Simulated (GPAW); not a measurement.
BaHCl (P4/nmm), treated twice.

```
Ba H Cl
1.0
     4.40800    0.00000    0.00000
     0.00000    4.40800    0.00000
     0.00000    0.00000    7.20200
Ba H Cl
2 2 2
Cartesian
  0.0000 2.2040 1.5484
  2.2040 0.0000 5.6536
  0.0000 0.0000 0.0000
  2.2040 2.2040 0.0000
  0.0000 2.2040 4.6813
  2.2040 0.0000 2.5207
```

The cell and positions come from the Crystallography Open Database and are kept as given unless a step says otherwise. Spin-orbit coupling is left out unless a run names it.

The first (GPAW, G0W0 on LDA, PAW, 2×2×2 mesh, 218 bands, screening to 78 eV, Godby-Needs plasmon pole) moved the gap on the mesh from 3.00 eV to 4.98 eV.

**Question.** What gap does the second give (GPAW, G0W0 on LDA, extrapolated in the cutoff, PAW, 2×2×2 mesh, screening to 130 eV, Godby-Needs plasmon pole)?

5.22 eV, that is +0.24 eV from the first. 

These stock PAW sets were not made for GW.

In the G0W0, extrapolated in the cutoff run levels were corrected at 2 k points alone, so a gap called «on the mesh» is the least over those, and an edge elsewhere would be missed.

Measured cost of this study's runs, whether or not they are used above (GPAW, LDA, BaHCl, 6 atoms, cutoff 600 eV), all on 4 MPI ranks of Arm Neoverse V1, shared host:

| run | k-mesh | bands | screening cutoff | frequencies | wall time |
| --- | --- | --- | --- | --- | --- |
| SCF | 6×6×4 | – | – | – | 33 s |
| states at fixed density | 2×2×2 | 480 | – | – | 3.3 min |
| G0W0 | 2×2×2 | 218 | 78 eV | plasmon pole | 34 s |
| G0W0 | 2×2×2 | – | 130 eV | plasmon pole | 3.2 min |

Each time is that of one step. Some steps read the files of earlier runs, which need not all be listed here.

[Paths, hosts, dates, memory and timing lines, banners, echoed tables and standing remarks are left out of the program output.]

[Logs are printed without paths, hosts, clocks, repeated set-up lines and the standing remarks that a program may print on its own settings, such as how far it seeks lower states.]

[Runs of the session that timed out or met a known fault of the program may be left out.]

[Hosts, paths, dates, database ids (printed as entryN), source tags and the programs' standing remarks are cut or masked in the printed files.]
